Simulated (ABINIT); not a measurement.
Planning a run of ABINIT 10.8.3 on CsPbF3 (Pm-3m). The input:

```
acell 3*1.0 Angstrom
rprim 
  4.774800000000 0.000000000000 0.000000000000
  0.000000000000 4.774800000000 0.000000000000
  0.000000000000 0.000000000000 4.774800000000
ntypat 3
znucl 55 82 9
natom 5
typat 1 2 3 3 3
xred 
  0.500000000000 0.500000000000 0.500000000000
  0.000000000000 0.000000000000 0.000000000000
  0.500000000000 0.000000000000 0.000000000000
  0.000000000000 0.500000000000 0.000000000000
  0.000000000000 0.000000000000 0.500000000000
pp_dirpath "pseudos"
pseudos "Cs.upf, Pb.upf, F.upf"
ecut 36
nspinor 2
ngkpt 4 4 4
nshiftk 1
shiftk 0 0 0
kptopt 1
chksymbreak 0
nband 64
occopt 1
tolvrs 1e-10
nstep 60
prtwf 0
optforces 0
optstress 0
indata_prefix "in"
outdata_prefix "out"
tmpdata_prefix "tmp"
```

```sh
OMP_NUM_THREADS=1 mpirun -n 8 abinit run.abi > log
```

Estimate wall time and host memory on 8 MPI ranks of Arm Neoverse V1, shared host.

It took 3.3 min; on shared hardware allow 1.7 min to 6.7 min. Peak host memory was 0.91 GiB.

[Paths, hosts, dates, memory and timing lines, banners, echoed tables and standing remarks are left out of the program output.]

[Logs are printed without paths, hosts, clocks, repeated set-up lines and the standing remarks that a program may print on its own settings, such as how far it seeks lower states.]

[Runs of the session that timed out or met a known fault of the program may be left out.]

[Hosts, paths, dates, database ids (printed as entryN), source tags and the programs' standing remarks are cut or masked in the printed files.]

[G0W0 gaps are taken among the corrected bands and points alone; a level outside them can change the order at an edge.]

[Where the unnamed code stands beside ABINIT at settings called matched, ABINIT's density can come from a denser mesh and the files from another edition; pairs whose starting gaps differed by over 0.03 eV were left out, so agreement reads better than it is.]
